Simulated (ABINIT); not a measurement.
Na2H6Pt (Fm-3m), treated twice.

```xyz
9
Lattice="0.0000 3.6293 3.6293 3.6293 0.0000 3.6293 3.6293 3.6293 0.0000" Properties=species:S:1:pos:R:3 pbc="T T T"
Na    5.4440    5.4440    5.4440
Na    1.8147    1.8147    1.8147
H     3.6293    3.6293    5.6216
H     3.6293    1.6371    3.6293
H     1.6371    3.6293    3.6293
H     3.6293    3.6293    1.6371
H     3.6293    5.6216    3.6293
H     5.6216    3.6293    3.6293
Pt    0.0000    0.0000    0.0000
```

The cell and positions are those that the Materials Project relaxed with its own functionals (PBE, PBE+U or r2SCAN), kept fixed. Spin-orbit coupling is left out unless a run names it.

The first (ABINIT, G0W0 on LDA, norm-conserving files, 2×2×2 mesh, 84 bands, screening to 106.1 eV, Godby-Needs plasmon pole) moved the gap on the mesh from 3.34 eV to 5.54 eV.

**Question.** What gap does the second give (ABINIT, evGW0 on LDA, norm-conserving files, 2×2×2 mesh, 84 bands, screening to 106.1 eV, Godby-Needs plasmon pole, carried to self-consistency)?

5.79 eV, that is +0.25 eV from the first. Updating the levels in G widens the gap a little.

A denser mesh or path gives a starting gap of 3.28 eV: the GW mesh misses a band edge, so its gaps are not the fundamental one.

The 2×2×2 mesh is coarse for this cell, which bears on the long-range parts of exchange and screening.

Measured cost of this study's runs, whether or not they are used above (ABINIT, LDA, Na2H6Pt, 9 atoms, cutoff 38 Ha), all on 4 MPI ranks of Intel Xeon Platinum 8488C (Sapphire Rapids), shared host:

| run | k-mesh | bands | screening cutoff | frequencies | runs | wall time |
| --- | --- | --- | --- | --- | --- | --- |
| SCF | 6×6×6 | – | – | – | 1 | 42 s |
| states at fixed density | 2×2×2 | 92 | – | – | 1 | 21 s |
| screening | 2×2×2 | 84 | 3.9 Ha | plasmon pole | 1 | 10 s |
| G0W0 self-energy | 2×2×2 | 84 | 3.9 Ha | plasmon pole | 1 | 7.2 s |
| evGW0 self-energy, one cycle | 2×2×2 | 84 | 3.9 Ha | plasmon pole | 4 | 17 s each |

Each time is that of one step. Some steps read the files of earlier runs, which need not all be listed here.

[Paths, hosts, dates, memory and timing lines, banners, echoed tables and standing remarks are left out of the program output.]

[Logs are printed without paths, hosts, clocks, repeated set-up lines and the standing remarks that a program may print on its own settings, such as how far it seeks lower states.]

[Runs of the session that timed out or met a known fault of the program may be left out.]

[Hosts, paths, dates, database ids (printed as entryN), source tags and the programs' standing remarks are cut or masked in the printed files.]

[G0W0 gaps are taken among the corrected bands and points alone; a level outside them can change the order at an edge.]

[Where the unnamed code stands beside ABINIT at settings called matched, ABINIT's density can come from a denser mesh and the files from another edition; pairs whose starting gaps differed by over 0.03 eV were left out, so agreement reads better than it is.]
